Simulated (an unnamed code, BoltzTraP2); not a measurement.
# Strain and the band edges of NaH

Wanted: volume and shear deformation potentials of NaH, with elastic constants from the same runs. The cell was relaxed beforehand at this level; its volume lies 5.3 % under that of the starting entry.

Method: DFT PBEsol, scalar-relativistic, plane waves, PAW, in the unnamed code.

## 1. The structure

It takes space group Fm-3m (No. 225, cubic). The conventional cell has a = 4.791 Å, b = 4.791 Å, c = 4.791 Å, α = 90.00°, β = 90.00°, γ = 90.00°. Na has 6 H at 2.40 Å nearest. Nearest to H lie 6 Na at 2.40 Å. Farther neighbours are not listed.

## 2. Tighter thresholds

The runs that follow take small differences, which need a base closer to rest than an ordinary relaxation gives.

Contents of input.yaml:

```yaml
crystal:
  lattice:
    - [0.0, 2.3956887567, 2.3956887567]
    - [2.3956887567, 0.0, 2.3956887567]
    - [2.3956887567, 2.3956887567, 0.0]
  atoms:
    - { symbol: Na, position: [0.0, 0.0, 0.0] }
    - { symbol: H, position: [0.5, 0.5, 0.5] }
kpoints:
  mp_grid: { grid: [8, 8, 8] }
hamiltonian:
  xc: pbesol
scf:
  occupations: { method: fixed }
output:
  forces: true
  stress: true
  eigenvalues: true
relax:
  adjacent_minimum: "off"
  f_tol: 0.001
  max_steps: 60
  cell: { stress_tol: 0.01 }
```

Command:

```console
$ dft run input.yaml --threads 2 --pin off --max-ram 5120MiB --backend cpu --events-out ev --progress --plain --runs-dir out
```

Numbers of over 12 decimals in the logs are rounded to 6 here.

Output:

```text
Engine: dft, aarch64-unknown-linux-gnu
Pseudopotentials: kind: paw
Pseudopotential: Na, paw, valence charge 9, recommended cutoff 420 eV (normal), Na.paw
Pseudopotential: H, paw, valence charge 1, recommended cutoff 420 eV (normal), H.paw
Functional definition: PBEsol
  exchange = pbesol_x
  correlation = pbesol_c
Crystal: 2 atoms, lattice volume = 27.499 Å³
[...]
--- Relaxed structure (1 steps of the walk, 1 accepted, 1 SCFs on fresh bases) ---
  F+E_penalty+E_count = -1491.91058748 eV   max|allowed force component| = 3.944e-31 eV/Å   (the final SCF, on the basis selected at the relaxed cell)
  cell:  # Å, volume = 27.4993 Å³
    - [0.0, 2.3956887567, 2.3956887567]
    - [2.3956887567, 0.0, 2.3956887567]
    - [2.3956887567, 2.3956887567, 0.0]
  atoms:
    - { symbol: Na, position: [0.0, 0.0, 0.0] }
    - { symbol: H, position: [0.5, 0.5, 0.5] }
[key lines of the parts left out:]
SCF converged after 4 iterations
Free energy (F): -1491.910587 eV
Fermi energy:    0.977834 eV
P = ⅓ Tr σ = 0.0054 GPa (0.054 kbar)
```

Run time: 0.67 s. Hardware: 2 threads of Arm Neoverse V2, shared host; peak memory 0.25 GiB.

Little changed from the start: no atom moved by 0.005 Å and no cell edge by 0.1 %.

This step gave:

- free energy: -1491.9106 eV
- pressure: 0.005401 GPa
- energy per atom: -745.9553 eV
- volume per atom: 13.75 Å³
- VBM k: 0.25, -0.5, -0.25
- CBM k: 0, 0, -0.5
- gap on the ground-state mesh: 3.607 eV
- direct gap on the ground-state mesh: 4.518 eV

## 3. Curvature at the band edges

Central differences along 13 directions give the curvature at each extremum. Two step lengths are used, which the caption names.

input.yaml, the sections that differ from step 2:

```yaml
scf:
  occupations: { method: gaussian, width: 0.01 }
  n_extra_bands: 8
output:
  eigenvalues: true
  eigenstates:
    kpoints:
      - [0.0, 0.0, -0.5]
      - [0.0, 0.003050286, -0.496949714]
      - [0.003050286, 0.0, -0.496949714]
      - [0.003050286, 0.003050286, -0.5]
      - [0.002156878, 0.002156878, -0.495686245]
      - [-0.002156878, 0.002156878, -0.5]
      - [0.002156878, 0.004313755, -0.497843122]
      - [-0.002156878, 0.0, -0.497843122]
      [... 151 more points cut here ...]
checkpoint:
  read: start.run
  write: ck
  compress: false
  write_wavefunctions: false
  write_every: 100000
# crystal, kpoints, hamiltonian: as in step 2
# relax: removed
```

Output:

```text
Warning: checkpoint.read: basis.xc_grid differs: saved 2, current 1 (points along each axis for each point of the dense box; where the key is left out runs that use forces, runs that use the stress, dielectric runs by a finite field, finite-displacement phonons, runs of phonons.displacement_patterns under a GGA or a meta-GGA, phonons by method: dfpt, dielectric runs by the response, runs on support functions, runs on [...]
[...]
--- Band table (eV; the first three rows and the last of 29) ---
  k-point 0: bands = [... 1 lower, -20.9868, -20.9868, -20.9868, -2.8082, 11.6246, 16.5411, 16.5411, 16.5411, ... 4 higher]
  k-point 1: bands = [... 1 lower, -21.0024, -20.9886, -20.9886, -2.5322, 10.6732, 13.9336, 15.7767, 15.7767, ... 4 higher]
  k-point 2: bands = [... 1 lower, -21.0399, -20.9931, -20.9931, -1.7460, 8.2079, 12.5116, 14.9856, 14.9856, ... 4 higher]
  k-point 28: bands = [... 1 lower, -21.0513, -21.0513, -21.0246, 0.9779, 6.8456, 6.8456, 9.3611, 17.5480, ... 4 higher]
[key lines of the parts left out:]
SCF converged after 2 iterations
Free energy (F): -1491.910583 eV
Fermi energy:    2.781212 eV
```

It took 0.94 s on 2 threads; peak memory 0.25 GiB; 1.7 s of CPU time.

Numbers from this step:

| Item | Value |
| --- | --- |
| gap | 3.607 eV |
| least direct gap at the extrema | 4.518 eV |

Principal masses from central differences at 0.008 and 0.03 1/Å; none where several bands meet, where no mass tensor could be fitted or where the gap at the point is too small for a parabola. Band extrema:

```csv
band,point,k1,k2,k3,valleys in the zone,degeneracy,E - E_VBM (eV),direct gap there (eV),m1 (m_e),m2 (m_e),m3 (m_e),DOS mass of one valley (m_e),conductivity mass (m_e),non-parabolicity (1/eV)
conduction,L,0,0,-0.5,4,1,3.607,4.518,0.223,0.999,0.999,0.606,0.462,-
conduction,X,0,-0.5,-0.5,3,1,4.459,4.646,0.328,1.17,1.17,0.768,0.632,-
valence,W,0.25,-0.5,-0.25,6,1,0,5.868,1.08,1.08,3.37,1.58,1.4,-
```

The refined gap is 3.607 eV, within a few meV of the value on the ground-state mesh.

## 4. Strained cell: uniform, +0.5 %

Uniform scaling of the cell gives the volume potentials and the stiffness against it.

The cell differs from the one that the last finished run ended in (a 3.388 → 3.405 Å, b 3.388 → 3.405 Å, c 3.388 → 3.405 Å).

Contents of input.yaml:

```yaml
crystal:
  lattice:
    - [0.0, 2.4076672005, 2.4076672005]
    - [2.4076672005, 0.0, 2.4076672005]
    - [2.4076672005, 2.4076672005, 0.0]
  atoms:
    - { symbol: Na, position: [0.0, 0.0, 0.0] }
    - { symbol: H, position: [0.5, 0.5, 0.5] }
kpoints:
  mp_grid: { grid: [6, 6, 6] }
hamiltonian:
  xc: pbesol
scf:
  occupations: { method: gaussian, width: 0.01 }
  n_extra_bands: 6
output:
  forces: true
  stress: true
  eigenvalues: true
  eigenstates:
    kpoints:
      - [0.0, 0.5, 0.0]
      - [0.5, 0.0, 0.0]
      - [0.0, 0.0, 0.5]
      - [0.5, 0.5, 0.5]
      - [-0.25, 0.5, 0.25]
      - [0.5, -0.25, 0.25]
      - [-0.25, 0.25, 0.5]
  write_potential: true
  volumetric_format: npy
```

Output:

```text
[...]
Crystal: 2 atoms, lattice volume = 27.914 Å³
Basis set: ecut = 420 eV, 537 PW (Γ), exchange–correlation on 48×48×48 points (8 copies of the dense FFT grid, shifted against one another)
Bands: 11, of which v1, the nominal top of the filled ones, is band 5 counted from 1 (4 counted from 0)
Symmetry: 48 space group operations
[...]
k-points: 16 of 216
[...]
k-point 0: bands = [... 1 lower, -21.0894, -21.0894, -21.0894, -2.8431, 11.4135, 16.3527, 16.3527, 16.3527, ... 2 higher]
  k-point 1: bands = [... 1 lower, -21.1148, -21.0924, -21.0924, -2.3627, 9.7734, 13.1219, 15.2918, 15.2918, ... 2 higher]
  k-point 2: bands = [... 1 lower, -21.1647, -21.0984, -21.0984, -1.0733, 6.3731, 11.8976, 14.4540, 14.4540, ... 2 higher]
  k-point 15: bands = [... 1 lower, -21.1647, -21.1370, -21.1249, 0.8522, 5.9492, 7.8328, 9.5405, 15.7327, ... 2 higher]
[key lines of the parts left out:]
SCF converged after 6 iterations
Free energy (F): -1491.910131 eV
Fermi energy:    2.667848 eV
P = ⅓ Tr σ = -0.3435 GPa (-3.435 kbar)
```

It took 0.41 s on 2 threads; peak memory 0.24 GiB.

A gap read on the k-mesh alone can miss the band edges.

From the run's Fermi level; bands 1 to 5 are filled. Levels at the listed points:

| k1 | k2 | k3 | band 3 (eV) | band 4 (eV) | band 5 (eV) | band 6 (eV) | band 7 (eV) | band 8 (eV) |
| --- | --- | --- | --- | --- | --- | --- | --- | --- |
| 0 | 0.5 | 0 | -23.77 | -23.77 | -2.671 | 1.816 | 8.935 | 11.51 |
| 0.5 | 0 | 0 | -23.77 | -23.77 | -2.671 | 1.816 | 8.935 | 11.51 |
| 0 | 0 | 0.5 | -23.77 | -23.77 | -2.671 | 1.816 | 8.935 | 11.51 |
| 0.5 | 0.5 | 0.5 | -23.77 | -23.77 | -2.671 | 1.816 | 8.935 | 11.51 |
| -0.25 | 0.5 | 0.25 | -23.82 | -23.79 | -1.768 | 4.062 | 4.062 | 6.528 |
| 0.5 | -0.25 | 0.25 | -23.82 | -23.79 | -1.768 | 4.062 | 4.062 | 6.528 |
| -0.25 | 0.25 | 0.5 | -23.82 | -23.79 | -1.768 | 4.062 | 4.062 | 6.528 |

The pressure is -0.34 GPa.

## 5. Strained cell: uniform, -0.5 %

The same strain reversed: the difference of the two runs gives the linear term.

The cell differs from the one that the last finished run ended in (a 3.405 → 3.371 Å, b 3.405 → 3.371 Å, c 3.405 → 3.371 Å).

Edit input.yaml of step 4 so:

```diff
@@ -2,5 +2,5 @@
   lattice:
-    - [0.0, 2.4076672005, 2.4076672005]
-    - [2.4076672005, 0.0, 2.4076672005]
-    - [2.4076672005, 2.4076672005, 0.0]
+    - [0.0, 2.3837103129, 2.3837103129]
+    - [2.3837103129, 0.0, 2.3837103129]
+    - [2.3837103129, 2.3837103129, 0.0]
   atoms:
```

Output:

```text
[...]
Crystal: 2 atoms, lattice volume = 27.089 Å³
Basis set: ecut = 420 eV, 531 PW (Γ), exchange–correlation on 48×48×48 points (8 copies of the dense FFT grid, shifted against one another)
Bands: 11, of which v1, the nominal top of the filled ones, is band 5 counted from 1 (4 counted from 0)
Symmetry: 48 space group operations
[...]
k-points: 16 of 216
[...]
k-point 0: bands = [... 1 lower, -20.8826, -20.8826, -20.8826, -2.7722, 11.8397, 16.7322, 16.7322, 16.7322, ... 2 higher]
  k-point 1: bands = [... 1 lower, -20.9108, -20.8859, -20.8859, -2.2801, 10.1262, 13.4834, 15.6737, 15.6737, ... 2 higher]
  k-point 2: bands = [... 1 lower, -20.9661, -20.8925, -20.8925, -0.9588, 6.6240, 12.2636, 14.8104, 14.8104, ... 2 higher]
  k-point 15: bands = [... 1 lower, -20.9658, -20.9352, -20.9218, 1.0079, 6.1724, 8.0821, 9.8812, 16.1230, ... 2 higher]
[key lines of the parts left out:]
SCF converged after 6 iterations
Free energy (F): -1491.910136 eV
Fermi energy:    2.847743 eV
P = ⅓ Tr σ = 0.3751 GPa (3.751 kbar)
```

It took 0.41 s on 2 threads; peak memory 0.24 GiB.

From the run's Fermi level; bands 1 to 5 are filled. Levels at the listed points:

```csv
k1,k2,k3,band 3 (eV),band 4 (eV),band 5 (eV),band 6 (eV),band 7 (eV),band 8 (eV)
0,0.5,0,-23.74,-23.74,-2.709,1.84,9.12,11.67
0.5,0,0,-23.74,-23.74,-2.709,1.84,9.12,11.67
0,0,0.5,-23.74,-23.74,-2.709,1.84,9.12,11.67
0.5,0.5,0.5,-23.74,-23.74,-2.709,1.84,9.12,11.67
-0.25,0.5,0.25,-23.8,-23.77,-1.79,4.116,4.116,6.682
0.5,-0.25,0.25,-23.8,-23.77,-1.79,4.116,4.116,6.682
-0.25,0.25,0.5,-23.8,-23.77,-1.79,4.116,4.116,6.682
```

The pressure is 0.38 GPa.

The run ends at a pressure of 0.38 GPa.

## 6. Strained cell: along z, +0.5 %

A stretch along z lowers the symmetry: it can split degenerate edges and shift valleys on the z axis against those on x and y.

The cell differs from the one that the last finished run ended in (a 3.371 → 3.396 Å, b 3.371 → 3.396 Å, c 3.371 → 3.388 Å).

Edit input.yaml of step 5 so:

```diff
@@ -2,5 +2,5 @@
   lattice:
-    - [0.0, 2.3837103129, 2.3837103129]
-    - [2.3837103129, 0.0, 2.3837103129]
-    - [2.3837103129, 2.3837103129, 0.0]
+    - [0.0, 2.3956887567, 2.4076672005]
+    - [2.3956887567, 0.0, 2.4076672005]
+    - [2.3956887567, 2.3956887567, 0.0]
   atoms:
```

Output:

```text
[...]
Crystal: 2 atoms, lattice volume = 27.637 Å³
Basis set: ecut = 420 eV, 537 PW (Γ), exchange–correlation on 48×48×48 points (8 copies of the dense FFT grid, shifted against one another)
Bands: 11, of which v1, the nominal top of the filled ones, is band 5 counted from 1 (4 counted from 0)
Symmetry: 16 space group operations
[...]
k-points: 30 of 216
[...]
k-point 0: bands = [... 1 lower, -21.0220, -21.0205, -21.0205, -2.8200, 11.5535, 16.4607, 16.4870, 16.4870, ... 2 higher]
  k-point 1: bands = [... 1 lower, -21.0473, -21.0247, -21.0236, -2.3357, 9.8896, 13.2410, 15.3983, 15.4376, ... 2 higher]
  k-point 2: bands = [... 1 lower, -21.0990, -21.0311, -21.0296, -1.0357, 6.4559, 12.0181, 14.5394, 14.6040, ... 2 higher]
  k-point 29: bands = [... 1 lower, -21.1140, -21.0549, -21.0549, 0.7486, 5.3613, 10.8243, 11.6190, 11.6190, ... 2 higher]
[key lines of the parts left out:]
SCF converged after 6 iterations
Free energy (F): -1491.910479 eV
Fermi energy:    2.729794 eV
P = ⅓ Tr σ = -0.1122 GPa (-1.122 kbar)
```

Elapsed: 0.51 s, on 2 threads; peak memory 0.24 GiB.

From the run's Fermi level; bands 1 to 5 are filled. Levels at the listed points:

```
   k1     k2    k3  band 3 (eV)  band 4 (eV)  band 5 (eV)  band 6 (eV)  band 7 (eV)  band 8 (eV)
    0    0.5     0       -23.76       -23.76       -2.687        1.821        8.993        11.52
  0.5      0     0       -23.76       -23.76       -2.687        1.821        8.993        11.52
    0      0   0.5       -23.76       -23.76       -2.687        1.821        8.993        11.52
  0.5    0.5   0.5       -23.76       -23.76       -2.687        1.821        8.993        11.52
-0.25    0.5  0.25       -23.81       -23.79        -1.78        4.043        4.101        6.572
  0.5  -0.25  0.25       -23.81       -23.79        -1.78        4.043        4.101        6.572
-0.25   0.25   0.5       -23.81       -23.79       -1.774        4.087        4.087        6.583
```

At this level the gap is 3.64 eV on the k-mesh of the self-consistent run, which can miss the band edges.

## 7. Strained cell: along z, -0.5 %

The same strain reversed: the difference of the two runs gives the linear term.

The cell differs from the one that the last finished run ended in (a 3.396 → 3.380 Å, b 3.396 → 3.380 Å, γ 59.8 → 60.2°).

Edit input.yaml of step 6 so:

```diff
@@ -2,4 +2,4 @@
   lattice:
-    - [0.0, 2.3956887567, 2.4076672005]
-    - [2.3956887567, 0.0, 2.4076672005]
+    - [0.0, 2.3956887567, 2.3837103129]
+    - [2.3956887567, 0.0, 2.3837103129]
     - [2.3956887567, 2.3956887567, 0.0]
```

Output:

```text
[...]
Crystal: 2 atoms, lattice volume = 27.362 Å³
Basis set: ecut = 420 eV, 535 PW (Γ), exchange–correlation on 48×48×48 points (8 copies of the dense FFT grid, shifted against one another)
Bands: 11, of which v1, the nominal top of the filled ones, is band 5 counted from 1 (4 counted from 0)
Symmetry: 16 space group operations
[...]
k-points: 30 of 216
[...]
k-point 0: bands = [... 1 lower, -20.9526, -20.9526, -20.9511, -2.7964, 11.6955, 16.5959, 16.5959, 16.6224, ... 2 higher]
  k-point 1: bands = [... 1 lower, -20.9793, -20.9559, -20.9547, -2.3082, 10.0072, 13.3615, 15.5253, 15.5652, ... 2 higher]
  k-point 2: bands = [... 1 lower, -21.0328, -20.9625, -20.9609, -0.9975, 6.5395, 12.1401, 14.6580, 14.7230, ... 2 higher]
  k-point 29: bands = [... 1 lower, -21.0466, -20.9893, -20.9893, 0.8331, 5.5129, 10.8460, 11.6486, 11.6486, ... 2 higher]
[key lines of the parts left out:]
SCF converged after 6 iterations
Free energy (F): -1491.910480 eV
Fermi energy:    2.791783 eV
P = ⅓ Tr σ = 0.1271 GPa (1.271 kbar)
```

Elapsed: 0.5 s, on 2 threads; peak memory 0.24 GiB; 0.83 s of CPU time.

From the run's Fermi level; bands 1 to 5 are filled. Levels at the listed points:

| k1 | k2 | k3 | band 3 (eV) | band 4 (eV) | band 5 (eV) | band 6 (eV) | band 7 (eV) | band 8 (eV) |
| --- | --- | --- | --- | --- | --- | --- | --- | --- |
| 0 | 0.5 | 0 | -23.76 | -23.76 | -2.701 | 1.827 | 9.052 | 11.58 |
| 0.5 | 0 | 0 | -23.76 | -23.76 | -2.701 | 1.827 | 9.052 | 11.58 |
| 0 | 0 | 0.5 | -23.76 | -23.76 | -2.701 | 1.827 | 9.052 | 11.58 |
| 0.5 | 0.5 | 0.5 | -23.76 | -23.76 | -2.701 | 1.827 | 9.052 | 11.58 |
| -0.25 | 0.5 | 0.25 | -23.81 | -23.78 | -1.786 | 4.069 | 4.128 | 6.629 |
| 0.5 | -0.25 | 0.25 | -23.81 | -23.78 | -1.786 | 4.069 | 4.128 | 6.629 |
| -0.25 | 0.25 | 0.5 | -23.81 | -23.78 | -1.792 | 4.083 | 4.083 | 6.618 |

The run ends at a pressure of 0.13 GPa.

## 8. Strained cell: shear along [111], +0.5 %

A shear along [111] gives the trigonal potential and C44.

The cell differs from the one that the last finished run ended in (a 3.380 → 3.405 Å, b 3.380 → 3.405 Å, c 3.388 → 3.405 Å, α 59.9 → 59.3°, β 59.9 → 59.3°, γ 60.2 → 59.3°).

Edit input.yaml of step 7 so:

```diff
@@ -2,5 +2,5 @@
   lattice:
-    - [0.0, 2.3956887567, 2.3837103129]
-    - [2.3956887567, 0.0, 2.3837103129]
-    - [2.3956887567, 2.3956887567, 0.0]
+    - [0.0239568876, 2.4076672005, 2.4076672005]
+    - [2.4076672005, 0.0239568876, 2.4076672005]
+    - [2.4076672005, 2.4076672005, 0.0239568876]
   atoms:
```

Output:

```text
[...]
Crystal: 2 atoms, lattice volume = 27.497 Å³
Basis set: ecut = 420 eV, 537 PW (Γ), exchange–correlation on 48×48×48 points (8 copies of the dense FFT grid, shifted against one another)
Bands: 11, of which v1, the nominal top of the filled ones, is band 5 counted from 1 (4 counted from 0)
Symmetry: 12 space group operations
[...]
k-points: 32 of 216
[...]
k-point 0: bands = [... 1 lower, -20.9875, -20.9875, -20.9857, -2.8079, 11.6216, 16.3118, 16.6621, 16.6621, ... 2 higher]
  k-point 1: bands = [... 1 lower, -21.0144, -20.9910, -20.9889, -2.3182, 9.9859, 13.3019, 15.3073, 15.5746, ... 2 higher]
  k-point 2: bands = [... 1 lower, -21.0676, -20.9978, -20.9949, -1.0031, 6.5398, 12.0458, 14.4775, 14.6953, ... 2 higher]
  k-point 31: bands = [... 1 lower, -21.0876, -20.9991, -20.9991, 0.0006, 4.4960, 11.8944, 14.4916, 14.4916, ... 2 higher]
[key lines of the parts left out:]
SCF converged after 6 iterations
Free energy (F): -1491.910013 eV
Fermi energy:    2.713107 eV
P = ⅓ Tr σ = 0.0060 GPa (0.060 kbar)
```

Elapsed: 0.52 s, on 2 threads; peak memory 0.25 GiB.

From the run's Fermi level; bands 1 to 5 are filled. Levels at the listed points:

| k1 | k2 | k3 | band 3 (eV) | band 4 (eV) | band 5 (eV) | band 6 (eV) | band 7 (eV) | band 8 (eV) |
| --- | --- | --- | --- | --- | --- | --- | --- | --- |
| 0 | 0.5 | 0 | -23.71 | -23.71 | -2.623 | 1.902 | 9.034 | 11.49 |
| 0.5 | 0 | 0 | -23.71 | -23.71 | -2.623 | 1.902 | 9.034 | 11.49 |
| 0 | 0 | 0.5 | -23.71 | -23.71 | -2.623 | 1.902 | 9.034 | 11.49 |
| 0.5 | 0.5 | 0.5 | -23.71 | -23.71 | -2.712 | 1.783 | 9.181 | 11.78 |
| -0.25 | 0.5 | 0.25 | -23.76 | -23.74 | -1.734 | 4.133 | 4.134 | 6.651 |
| 0.5 | -0.25 | 0.25 | -23.76 | -23.74 | -1.734 | 4.133 | 4.134 | 6.651 |
| -0.25 | 0.25 | 0.5 | -23.76 | -23.74 | -1.734 | 4.133 | 4.134 | 6.651 |

The run ends at a pressure of 0.01 GPa.

(Part 1 of 2 ends here.)

[Launcher and loader lines and one remark on files are left out of these logs.]

[Logs are printed without paths, hosts, clocks, repeated set-up lines and the standing remarks that a program may print on its own settings, such as how far it seeks lower states.]

[Hosts, paths, dates, database ids (printed as entryN), source tags and the programs' standing remarks are cut or masked in the printed files.]
